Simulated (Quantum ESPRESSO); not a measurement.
Consider ScAg (Pm-3m).

```
Ag Sc
1.0
     3.41200    0.00000    0.00000
     0.00000    3.41200    0.00000
     0.00000    0.00000    3.41200
Ag Sc
1 1
Cartesian
  0.0000 0.0000 0.0000
  1.7060 1.7060 1.7060
```

Absorber: atom 1, with 8 Sc at 2.95 Å and 6 Ag at 3.41 Å (cube and octahedron, as in bcc, site symmetry m-3m). Method: Quantum ESPRESSO XSpectra, PBEsol, excited-electron core hole (neutral cell), 8-atom cell with 5.9 Å between holes, 5×5×5 k points, dipole transitions, Lorentzian half width 3.38 eV (not a setting of the program: the run's 0.4 eV curve was folded afterwards with a further Lorentzian).

**Question.** Predict the near-edge structure at the Ag K edge.

Main maxima up to 30 eV above the zero (height): 11.0 eV (1.22) and 28.4 eV (1.48). A K edge sees empty p states on the absorber. 

The Ag K spectrum (energy from the energy zero of the input (xe0, at the border of filled and empty states); intensity scaled to a mean of 1 over the first 20 eV; folded afterwards to Lorentzian half width 3.38 eV; the points at xe0, where the cut of filled states can leave a spike, are interpolated):

```tsv
E (eV)	intensity
-2.0	0.29
-1.0	0.35
0.0	0.42
1.0	0.49
2.0	0.56
3.0	0.63
4.0	0.71
5.0	0.81
6.0	0.91
7.0	1.02
8.0	1.11
9.0	1.18
10.0	1.21
11.0	1.22
12.0	1.21
13.0	1.19
14.0	1.17
15.0	1.14
16.0	1.13
17.0	1.13
18.0	1.16
19.0	1.19
20.0	1.23
21.0	1.26
22.0	1.29
23.0	1.32
24.0	1.36
25.0	1.40
26.0	1.44
27.0	1.47
28.0	1.48
29.0	1.48
30.0	1.46
31.0	1.44
32.0	1.43
```

The holes are only 5.9 Å apart, so the shape is probably not converged with cell size; no larger cell was run here. Lifetime broadening is put in by hand, and intensities beyond about 20 eV depend on it and on the partial waves. The structure is a published determination, not relaxed.

Run times and hardware (PBEsol, ScAg, cutoff 50 Ry), all on 4 MPI ranks of Intel Xeon 6975P-C (Granite Rapids), shared host:

| program | run | atoms | k-mesh | core hole | wall time |
| --- | --- | --- | --- | --- | --- |
| Quantum ESPRESSO's pw.x | SCF | 2 | 8×8×8 | – | 9.2 s |
| Quantum ESPRESSO's pw.x | SCF | 8 | 5×5×5 | XCH | 49 s |
| Quantum ESPRESSO's xspectra.x | absorption spectrum | 8 | 5×5×5 | XCH | 1.9 min |

Each time is that of one step. Some steps read the files of earlier runs, which need not all be listed here.

[Banner, clock and machine lines of the logs are left out without a mark of their own.]

[Logs are printed without paths, hosts, clocks, repeated set-up lines and the standing remarks that a program may print on its own settings, such as how far it seeks lower states.]

[Hosts, paths, dates, database ids (printed as entryN), source tags and the programs' standing remarks are cut or masked in the printed files.]

[Lists of maxima count a maximum above −3 eV only where it reaches 4 % of the highest in the window and stands out from its surroundings by 2 % of it (1.5 % where it reaches 55 %); shoulders and weaker maxima are passed over, and of the rest the first, up to two pre-edge ones and the few strongest are named.]

[This study's Quantum ESPRESSO runs used version 7.5.]
